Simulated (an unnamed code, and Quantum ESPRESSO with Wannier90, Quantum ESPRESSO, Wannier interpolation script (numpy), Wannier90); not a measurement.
# ZrN: Hall conductivities by two programs

The same cell of ZrN goes through two programs. Which numbers are robust?

Program: unnamed code, and Quantum ESPRESSO with Wannier90. Level of theory: PBE, plane waves, spinors with spin–orbit coupling; Wannier interpolation. Results are calculated unless marked as measured.

The database entry behind the starting cell differs from later determinations by our own check (an axis about 0.5 % long against later determinations), so it need not match the best structure at ambient conditions.

## (1) The structure

Symmetry: Fm-3m, No. 225, cubic system. Conventional cell: a = 4.600 Å, b = 4.600 Å, c = 4.600 Å, α = 90.00°, β = 90.00°, γ = 90.00°. Nearest to Zr lie 6 N at 2.30 Å. N has 6 Zr at 2.30 Å nearest. Farther neighbours and most contacts between anions are not listed.

The cell is taken from the Crystallography Open Database. 

## (2) SCF on spinors, the unnamed code

Without spin–orbit coupling the spin Hall conductivity of a non-magnetic crystal vanishes, so the run uses two-component states. It also sets the energy scale for the windows of the Wannier step. A path through the zone is solved too, as a test for the model.

input.yaml

```yaml
crystal:
  lattice:
    - [0.0, 2.3, 2.3]
    - [2.3, 0.0, 2.3]
    - [2.3, 2.3, 0.0]
  atoms:
    - { symbol: Zr, position: [0.5, 0.5, 0.5] }
    - { symbol: "N", position: [0.0, 0.0, 0.0] }
kpoints:
  mp_grid: { grid: [8, 8, 8] }
  band_path:
    path:
      - [0.0, 0.0, 0.0]
      - [0.5, 0.0, 0.5]
      - [0.625, 0.25, 0.625]
      - [0.375, 0.375, 0.75]
      - [0.0, 0.0, 0.0]
      - [0.5, 0.5, 0.5]
    npoints: 15
scf:
  occupations: { method: fermi_dirac, width: 0.05 }
  n_extra_bands: 13
  max_iter: 120
hamiltonian:
  xc: pbe
magnetization:
  noncollinear: true
  spin_orbit: true
output:
  write_bands: true
  eigenvalues: true
checkpoint:
  write: ck
```

On the command line:

```bash
$ dft run input.yaml --threads 2 --pin off --max-ram 6144MiB --backend cpu --events-out ev --progress --plain --runs-dir out
```

Numbers of over 12 decimals in the logs are rounded to 6 here.

What it wrote:

```text
scf.n_extra_bands = 13 over 17 filled bands (N_el = 17.0): the run solves 30 bands
Engine: dft, aarch64-unknown-linux-gnu
Pseudopotentials: kind: paw_fr
Pseudopotential: Zr, paw_fr, valence charge 12, recommended cutoff 420 eV (normal), Zr.paw#standard-fr
Pseudopotential: N, paw_fr, valence charge 5, recommended cutoff 420 eV (normal), N.paw#standard-fr
Functional definition: PBE
[...]
k-point 0: bands = [... 13 lower, 14.8832, 14.8832, 14.8832, 17.0758, 17.0758, 17.0758, 17.0758, 17.1510, ... 9 higher]
  k-point 1: bands = [... 13 lower, 14.0906, 14.1103, 14.1103, 17.4426, 17.4426, 17.5166, 17.5166, 17.5613, ... 9 higher]
  k-point 2: bands = [... 13 lower, 12.9432, 12.9453, 12.9453, 18.1167, 18.1167, 18.5516, 18.5516, 18.5775, ... 9 higher]
  k-point 28: bands = [... 13 lower, 12.6924, 12.8447, 12.8447, 18.4889, 18.4889, 18.5268, 18.5268, 21.9153, ... 9 higher]
[key lines of the parts left out:]
SCF converged after 7 iterations
Magnetization: |M| = 0.0000 μB,  M = (+0.0000, +0.0000, +0.0000) μB
Free energy (F): -4572.150010 eV
Fermi energy:    17.498146 eV
```

It took 4 s on 2 threads of Arm Neoverse V2, shared host; peak memory 0.38 GiB; 7.8 s of CPU time.

Numbers from this step:

```yaml
fermi_energy: 17.50 eV
```

The run, held to time reversal, converged; its Fermi energy lies at 17.50 eV on this program's zero.

## (3) Overlaps and projections

Hall sums need up to millions of k-points, far too many to solve directly. Wannier functions carry the Hamiltonian from a coarse mesh to any point. States in the frozen window are kept exactly on the mesh, and the wide outer window gives the s and p orbitals states to project on.

Trial orbitals: Zr 5s, Zr 4d, N 2s and N 2p (20 spinor functions). The windows are counted from the Fermi energy of the run before: outer to 16.3 eV above it, frozen to 2.4 eV.

input.yaml, the sections that differ from step 2:

```yaml
kpoints:
  mp_grid: { grid: [8, 8, 8] }
checkpoint:
  read: ck
output:
  wannier:
    kmesh: [5, 5, 5]
    projections:
      - { species: Zr, l: s, shell: 5 }
      - { species: Zr, l: d, shell: 4 }
      - { species: "N", l: s, shell: 2 }
      - { species: "N", l: p, shell: 2 }
    seedname: w
    disentanglement: { window: [1.12, 33.82], frozen_window: [1.12, 19.93] }
# crystal, scf, hamiltonian, magnetization: as in step 2
```

What it wrote:

```text
[...]
Crystal: 2 atoms, lattice volume = 24.334 Å³
Basis set: ecut = 420 eV, 531 PW (Γ)
Bands: 30, of which v1, the nominal top of the filled ones, is band 17 counted from 1 (16 counted from 0)
Symmetry: 48 space group operations + 48 with time reversal
[...]
k-points: 29 of 512
Projection manifold: j_resolved (fully-relativistic pseudo-atomic orbitals)
[...]
k-point 0: bands = [... 13 lower, 14.8833, 14.8833, 14.8833, 17.0758, 17.0758, 17.0758, 17.0758, 17.1510, ... 9 higher]
  k-point 1: bands = [... 13 lower, 14.0906, 14.1103, 14.1103, 17.4426, 17.4426, 17.5166, 17.5166, 17.5613, ... 9 higher]
  k-point 2: bands = [... 13 lower, 12.9432, 12.9453, 12.9453, 18.1167, 18.1167, 18.5516, 18.5516, 18.5775, ... 9 higher]
  k-point 28: bands = [... 13 lower, 12.6924, 12.8448, 12.8448, 18.4889, 18.4889, 18.5268, 18.5268, 21.9153, ... 9 higher]
[key lines of the parts left out:]
SCF converged after 2 iterations
Magnetization: |M| = 0.0000 μB,  M = (+0.0000, +0.0000, +0.0000) μB
Free energy (F): -4572.150010 eV
Fermi energy:    17.498150 eV
```

Run time: 4.4 s. Hardware: 2 threads; peak memory 0.43 GiB; 8.1 s of CPU time.

The run wrote the overlaps, projections and energies for the next step.

## (4) Berry-phase sums

The spin Berry curvature peaks sharply where spin–orbit coupling splits states near the Fermi energy, so the sum is repeated on finer meshes, and a temperature smooths the occupation step.

A script picks the subspace from the projections, lowers the spread by a short descent, and takes spin and orbital operators from the orthonormalised projections. Pairs of states closer than 0.02 eV are damped in the spin and orbital sums (the key broadening serves the optics alone). Meshes are rounded to multiples of the Wannier mesh, and the results are averaged over the point group, which imposes its zeros and equalities. The tops of the windows are set anew from the energies on the Wannier mesh. 

berry.in

```
seed = w
model = projections
fermi_energy = 17.49815
temperature = 300
threads = 2
electrons = 9
meshes = 35 35 35  80 80 80  120 120 120
reduce_mesh = true
outer_window = 1.12 30.77
frozen_window = 1.12 20.18
subspace_iterations = 15
spread_steps = 150
start = atomic
broadening = 0.2
bands_file = bands.tsv
path = 0 0 0  0.5 0 0.5  0.625 0.25 0.625  0.375 0.375 0.75  0 0 0  0.5 0.5 0.5
check_window = 1.5
```

On the command line:

```bash
$ python berry.py berry.in
```

What it wrote:

```text
Wannier interpolation of Berry-phase quantities

 bands 34, functions 20, k-points 125 (5 5 5), neighbours 8
 states in the outer window: 22 to 24; frozen: 10 to 18
 subspace: Omega_I = 23.3981 A^2 after 15 iterations; least singular value of the projections 2.29e-01; spread descent 25 steps; share on the trial orbitals 0.9959
 total spread 27.0670 A^2
   n      centre (A)                     spread (A^2)
   1    2.3000    2.3000    2.3000     2.9883
   2    2.3000    2.3000    2.3000     2.9883
   3    2.3000    2.3000    2.3000     1.1359
   4    2.3000    2.3000    2.3000     1.1359
   5    2.3000    2.3000    2.3000     1.6586
   6    2.3000    2.3000    2.3000     1.6586
[...]
sums are averaged over 96 operations of the point group (48 with time reversal)
 Fermi level of the model for 9 electrons at 300 K: 17.4980 eV (-0 meV from the typed one)

 bands on the path within 1.5 eV of the Fermi level: miss against the run's own, r.m.s. 33.4 meV, largest 107 meV (372 levels)
 model ready after 6 s

 anomalous Hall conductivity at the Fermi level (S/cm)
   mesh            T = 0: yz          zx          xy    |  T: yz          zx          xy       seconds   points summed
   35   35   35          0.0         0.0         0.0  |         0.0         0.0         0.0      13.7     42875
   80   80   80          0.0         0.0         0.0  |         0.0         0.0         0.0       6.0     18125
  120  120  120          0.0         0.0         0.0  |         0.0         0.0         0.0      16.8     51625
 mesh 35 35 35: spin Hall z:xy x:yz y:zx     -70.3     -70.3     -70.3; orbital     601.2     601.2     601.2; Nernst   0.000   0.000   0.000
 mesh 80 80 80: spin Hall z:xy x:yz y:zx    -100.5    -100.5    -100.5; orbital     640.0     640.0     640.0; Nernst   0.000   0.000   0.000
 mesh 120 120 120: spin Hall z:xy x:yz y:zx     -84.7     -84.7     -84.7; orbital     616.2     616.2     616.2; Nernst   0.000   0.000   0.000
 largest part removed by the averaging on the shifted mesh 35 35 35 (noise of model and mesh): ahc 0, shc 18, ohc 183

 at the Fermi level, T = 300 K: states below 9.000, density of states 0.667 /eV a cell
[...]
plasma energies xx yy zz (eV):    8.716    8.716    8.716
[...]
spin Hall conductivity ((hbar/e) S/cm); rows current, columns field
   x         0.0        0.0        0.0
             0.0        0.0      -84.7
             0.0       84.7        0.0
   y         0.0        0.0       84.7
             0.0        0.0        0.0
           -84.7        0.0        0.0
   z         0.0      -84.7        0.0
            84.7        0.0        0.0
             0.0        0.0        0.0
 orbital (atom-centred) Hall conductivity ((hbar/e) S/cm); rows current, columns field
   x         0.0        0.0        0.0
             0.0        0.0      616.2
             0.0     -616.2        0.0
   y         0.0        0.0     -616.2
             0.0        0.0        0.0
           616.2        0.0        0.0
   z         0.0      616.2        0.0
          -616.2        0.0        0.0
             0.0        0.0        0.0
[...]
done after 42 s
```

It took 42 s on 2 threads; peak memory 0.24 GiB.

The model follows the run's bands within 1.5 eV of the Fermi energy to 33 meV r.m.s. and 107 meV at worst, inside the 50 and 400 meV that were set as limits.

On the meshes from coarse to fine the spin Hall component z:xy at 300 K reads -70, -100 and -85 (hbar/e) S/cm. The last step changes it by about 19 %, so the sum is not converged.

T = 300 K, mesh [120, 120, 120]. Spin Hall conductivity, z:xy = x:yz = y:zx against shift of the Fermi energy, zero at the neutral filling:

| shift of the Fermi energy (eV) | spin Hall conductivity, z:xy = x:yz = y:zx ((hbar/e) S/cm) |
| --- | --- |
| -1.50 | -12.9 |
| -1.40 | -12.5 |
| -1.35 | -12.3 |
| -1.25 | -12.1 |
| -1.20 | -12 |
| -1.10 | -11.9 |
| -1.00 | -11.8 |
| -0.95 | -11.8 |
| -0.85 | -11.9 |
| -0.75 | -12.1 |
| -0.70 | -12.2 |
| -0.60 | -12.5 |
| -0.55 | -12.5 |
| -0.45 | -9.3 |
| -0.35 | 9 |
| -0.30 | 10.8 |
| -0.20 | -12.3 |
| -0.10 | -50.4 |
| -0.05 | -69.1 |
| 0.00 | -84.7 |
| 0.05 | -95.8 |
| 0.10 | -102 |
| 0.20 | -106 |
| 0.30 | -105 |
| 0.35 | -103 |
| 0.45 | -99.3 |
| 0.55 | -95.9 |
| 0.60 | -93.9 |
| 0.70 | -88.6 |
| 0.75 | -83.3 |
| 0.85 | -69.6 |
| 0.95 | -56.7 |
| 1.00 | -55.3 |
| 1.10 | -73 |
| 1.20 | -82.3 |
| 1.25 | -87.2 |
| 1.35 | -86.6 |
| 1.40 | -87.4 |
| 1.50 | -92.1 |

## (5) The state with spin–orbit coupling, Quantum ESPRESSO

The second program starts from the same cell.

scf.in

```
&control
  calculation = 'scf', prefix = 'w', outdir = './tmp', pseudo_dir = './pseudo'
/
&system
  ibrav = 0, nat = 2, ntyp = 2
  ecutwfc = 71
  occupations = 'smearing', smearing = 'fd', degauss = 0.003675
  nbnd = 31
  noncolin = .true., lspinorb = .true.
/
&electrons
  conv_thr = 1e-09, mixing_beta = 0.4, mixing_mode = 'plain', electron_maxstep = 100
/
CELL_PARAMETERS angstrom
 0.00000000 2.30000000 2.30000000
 2.30000000 0.00000000 2.30000000
 2.30000000 2.30000000 0.00000000
ATOMIC_SPECIES
 Zr 1.0 Zr.upf
 N 1.0 N.upf
ATOMIC_POSITIONS crystal
 Zr 0.50000000 0.50000000 0.50000000
 N 0.00000000 0.00000000 0.00000000
K_POINTS automatic
 8 8 8 0 0 0
```

On the command line:

```bash
$ OMP_NUM_THREADS=1 mpirun -n 2 pw.x -nk 2 -in scf.in > scf.out
```

What it wrote:

```text
[excerpt: banner, timings and solver notes left out]
Program PWSCF v.7.5 starts
     bravais-lattice index     =            0
     lattice parameter (alat)  =       6.1467  a.u.
     unit-cell volume          =     164.2140 (a.u.)^3
     number of atoms/cell      =            2
     number of atomic types    =            2
     number of electrons       =        17.00
     number of Kohn-Sham states=           31
[...]
Called by electrons:
     Called by c_bands:
     Called by *egterg:
     Called by h_psi:
     General routines
     Parallel routines
=------------------------------------------------------------------------------=
   JOB DONE.
=------------------------------------------------------------------------------=
=------------------------------------------------------------------------------=
   JOB DONE.
=------------------------------------------------------------------------------=
[key lines of the parts left out:]
!    total energy              =    -122.24338778 Ry
the Fermi energy is    17.6203 ev
convergence has been achieved in  11 iterations
```

Read from the output:

* Fermi energy: 17.62 eV

The run, held to time reversal, converged; its Fermi energy lies at 17.62 eV on this program's zero.

## (6) States on the Wannier mesh

This interface needs every point of a uniform mesh, without symmetry, and many empty states for the outer window.

nscf.in

```
&control
  calculation = 'nscf', prefix = 'w', outdir = './tmp', pseudo_dir = './pseudo', verbosity = 'low'
/
&system
  ibrav = 0, nat = 2, ntyp = 2
  ecutwfc = 71
  occupations = 'smearing', smearing = 'fd', degauss = 0.003675
  nbnd = 40
  noncolin = .true., lspinorb = .true.
  nosym = .true., noinv = .true.
/
&electrons
  conv_thr = 1e-09, mixing_beta = 0.4, mixing_mode = 'plain', electron_maxstep = 100, diago_full_acc = .true.
/
CELL_PARAMETERS angstrom
 0.00000000 2.30000000 2.30000000
 2.30000000 0.00000000 2.30000000
 2.30000000 2.30000000 0.00000000
ATOMIC_SPECIES
 Zr 1.0 Zr.upf
 N 1.0 N.upf
ATOMIC_POSITIONS crystal
 Zr 0.50000000 0.50000000 0.50000000
 N 0.00000000 0.00000000 0.00000000
K_POINTS crystal
125
 0.0000000000 0.0000000000 0.0000000000 0.00800000
 0.0000000000 0.0000000000 0.2000000000 0.00800000
 0.0000000000 0.0000000000 0.4000000000 0.00800000
 ... (the rest of the uniform mesh)
```

On the command line:

```bash
$ OMP_NUM_THREADS=1 mpirun -n 2 pw.x -nk 2 -in nscf.in > nscf.out
```

What it wrote:

```text
[excerpt: banner, timings and solver notes left out]
[banner, memory and clock lines left out]
     bravais-lattice index     =            0
     lattice parameter (alat)  =       6.1467  a.u.
     unit-cell volume          =     164.2140 (a.u.)^3
     number of atoms/cell      =            2
     number of atomic types    =            2
     number of electrons       =        17.00
     number of Kohn-Sham states=           40
     kinetic-energy cutoff     =      71.0000  Ry
     charge density cutoff     =     284.0000  Ry
[...]
Dense  grid:    13323 G-vectors     FFT dimensions: (  36,  36,  36)
     The potential is recalculated from file :
     ./tmp/w.save/charge-density
     Starting wfcs are   28 randomized atomic wfcs +   12 random wfcs
     Band Structure Calculation
     End of band structure calculation
     Number of k-points >= 100: set verbosity='high' to print the bands.
     the Fermi energy is    17.7148 ev
     (compare with:    17.6203 eV, computed in scf)
     XML data file, pseudopotentials, collected wavefunctions
```

## (7) Overlaps, projections and spin matrices

Overlaps between neighbouring points give spreads and the position operator; the spin matrices serve the spin current.

pw2wan.in

```
&inputpp
  outdir = './tmp', prefix = 'w', seedname = 'w'
  write_mmn = .true., write_amn = .true., write_spn = .true., spn_formatted = .true.
/
```

On the command line:

```bash
$ OMP_NUM_THREADS=1 mpirun -n 2 pw2wannier90.x -in pw2wan.in > pw2wannier90.out
```

What it wrote:

```text
[excerpt: banner, timings and solver notes left out]
[banner, memory and clock lines left out]
     Reading nscf_save data
     ./tmp/w.save/
     IMPORTANT: XC functional enforced from input :
     Exchange-correlation= PBE
                           (   1   4   3   4   0   0   0)
     Any further DFT definition will be discarded
     Please, verify this is what you really want
     Reading collected, re-writing distributed wavefunctions
      Spin CASE ( non-collinear )
  Wannier mode is: standalone
  -----------------
  *** Reading nnkp
  -----------------
[...]
0.707107    0.707107    0.707107  2  1  1    1.000000
[... cut ...]
  *** Compute  A projections
  Number of local k points =      125
  AMN calculated
  ---------------
  *** Compute  M
  ---------------
  Number of local k points =      125
  MMN calculated
  ------------------
  *** Compute  Spin
  ------------------
  Number of local k points =      125
  SPIN calculated
  *** Orbital terms are not computed
  *** SHC terms are not computed
  ----------------
  *** Write bands
  ----------------
  *** Plot info is not printed
  *** Parity info is not printed
  ------------
  *** Stop pp
  ------------
     Internal routines:
     Internal routines:
```

## (8) Wannier90

The subspace is chosen for smoothness across the zone with the frozen states kept; with no localisation steps the functions are the projections of the trial orbitals on that subspace.

w.win

```
num_wann = 20
num_bands = 32
exclude_bands = 1-8
dis_win_max = 40.02
dis_froz_max = 20.3
dis_num_iter = 40
dis_conv_tol = 1e-7
dis_mix_ratio = 0.8
num_iter = 0
conv_tol = 1e-6
conv_window = 4
num_print_cycles = 50
guiding_centres = true
spinors = true
spn_formatted = true
write_u_matrices = true
begin projections
f=0.500000,0.500000,0.500000:s;d
f=0.000000,0.000000,0.000000:s;p
end projections
begin unit_cell_cart
ang
 0.00000000 2.30000000 2.30000000
 2.30000000 0.00000000 2.30000000
 2.30000000 2.30000000 0.00000000
end unit_cell_cart
begin atoms_frac
Zr 0.50000000 0.50000000 0.50000000
N 0.00000000 0.00000000 0.00000000
end atoms_frac
mp_grid = 5 5 5
begin kpoints
 0.0000000000 0.0000000000 0.0000000000
 0.0000000000 0.0000000000 0.2000000000
 0.0000000000 0.0000000000 0.4000000000
 ... (the rest of the uniform mesh)
end kpoints
```

On the command line:

```bash
$ OMP_NUM_THREADS=1 mpirun -n 2 wannier90.x w > wannier90.out
```

What it wrote:

```text
[excerpt: banners, tables of k-points and intermediate centres left out]
                                    SYSTEM
                                    ------
                              Lattice Vectors (Ang)
                    a_1     0.000000   2.300000   2.300000
                    a_2     2.300000   0.000000   2.300000
                    a_3     2.300000   2.300000   0.000000
                   Unit Cell Volume:      24.33400  (Ang^3)
                        Reciprocal-Space Vectors (Ang^-1)
                    b_1    -1.365910   1.365910   1.365910
[...]
 All done: wannier90 exiting
```

Read from the output:

| Property | Result |
| --- | --- |
| gauge-invariant spread | 22.48 Å² |
| diagonal spread | 8.78e-5 Å² |
| off-diagonal spread | 3.807 Å² |
| total spread | 26.29 Å² |

Interpolated by postw90 (geninterp) along a path through the zone, the model misses the run's bands near the Fermi energy by 34 meV r.m.s. (108 meV at most).

(Part 1 of 2 ends here.)

[Logs and program files are shortened in this print: banners, set-up blocks, solver, clock and traceback lines can be left out without a mark of their own.]

[Logs are printed without paths, hosts, clocks, repeated set-up lines and the standing remarks that a program may print on its own settings, such as how far it seeks lower states.]

[Hosts, paths, dates, database ids (printed as entryN), source tags and the programs' standing remarks are cut or masked in the printed files.]

[Where a cell is said to come from a database of computed structures, the database is the Materials Project.]

[Lattice constants of own cells that a recipe calls measured were typed without a cited source.]
